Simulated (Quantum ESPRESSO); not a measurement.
## LaGaO3 (Pm-3m): zone-centre phonons

Symmetry: Pm-3m, No. 221, cubic system. Conventional cell: a = 3.834 Å, b = 3.834 Å, c = 3.834 Å, α = 90.00°, β = 90.00°, γ = 90.00°. La has 12 O at 2.71 Å nearest. Ga has 6 O at 1.92 Å nearest. O has 2 Ga at 1.92 Å and 4 La at 2.71 Å nearest. Farther neighbours and most contacts between anions are not listed.

```
CELL_PARAMETERS angstrom
3.83401 0.00000 0.00000
0.00000 3.83401 0.00000
0.00000 0.00000 3.83401
ATOMIC_POSITIONS crystal
La 0.50000 0.50000 0.50000
Ga 0.00000 0.00000 0.00000
O 0.00000 0.50000 0.00000
O 0.00000 0.00000 0.50000
O 0.50000 0.00000 0.00000
```

```yaml
method: DFT LDA, scalar-relativistic, plane waves, GBRV ultrasoft pseudopotentials
program: Quantum ESPRESSO 7.5
settings_of_one_run: cutoff 55 Ry, 8×8×8 k-mesh, fixed occupations, response threshold 1.00e-18, field response on, q point (0, 0, 0)
notes: These are harmonic frequencies at zero temperature: anharmonic shifts and linewidths and thermal expansion are left out. Spin-orbit coupling is left out, which can matter for the heavy elements here. The structure comes from a database and need not be the phase that is stable at ambient conditions.
space_group_after_relaxation: Pm-3m
volume_per_atom: 11.3 Å³
gap_on_the_k_mesh: 3.34 eV
highest_optical_zone_centre_mode_no_lo_to_term: 677.4 cm⁻¹
lowest_optical_zone_centre_mode: 88.6 cm⁻¹
highest_mode_moved_by_the_lo_to_term: 735.2 cm⁻¹
mean_high_frequency_dielectric_constant: 5.16
largest_born_charge_in_size_third_of_the_trace: 4.45 e
mean_static_dielectric_constant: 85.8
imaginary_optical_modes_at_the_zone_centre_no_q_mesh_in_this_session: none
```

At the LDA level the optical modes of LaGaO3 (Pm-3m) at the zone centre (no LO-TO term) run from 89 to 677 cm⁻¹. Along the directions run, the highest mode that the macroscopic field moves lies at 735 cm⁻¹.

Wall times in the study that this comes from, which may hold more runs than are used here (LDA, LaGaO3, 5 atoms), on shared hosts:

| program | run | k-mesh | cutoff | hardware | runs | wall time |
| --- | --- | --- | --- | --- | --- | --- |
| Quantum ESPRESSO's pw.x | SCF | 6×6×6 | 55 Ry | 4 MPI ranks of Arm Neoverse V1 | 1 | 19 s |
| Quantum ESPRESSO's pw.x | cell relaxation | 6×6×6 | 66 Ry | 4 MPI ranks of Arm Neoverse V1 | 1 | 2 min |
| Quantum ESPRESSO's pw.x | SCF | 8×8×8 | 55 Ry | 4 MPI ranks of Arm Neoverse V1 | 1 | 28 s |
| Quantum ESPRESSO's ph.x | phonons by linear response | 8×8×8 | 55 Ry | 4 MPI ranks of Arm Neoverse V1 | 1 | 22 min |
| Quantum ESPRESSO's dynmat.x | zone-centre modes, IR and Raman | 8×8×8 | 55 Ry | 1 thread of Arm Neoverse V1 | 3 | 0.45 s each |
| Quantum ESPRESSO's dynmat.x | zone-centre modes, IR and Raman (altered settings) | 8×8×8 | 55 Ry | 1 thread of Arm Neoverse V1 | 1 | 0.45 s |

Each time is that of one step. Some steps read the files of earlier runs, which need not all be listed here.

[Host names and launcher messages were left out of these logs when they were recorded.]

[Logs are printed without paths, hosts, clocks, repeated set-up lines and the standing remarks that a program may print on its own settings, such as how far it seeks lower states.]

[Hosts, paths, dates, database ids (printed as entryN), source tags and the programs' standing remarks are cut or masked in the printed files.]
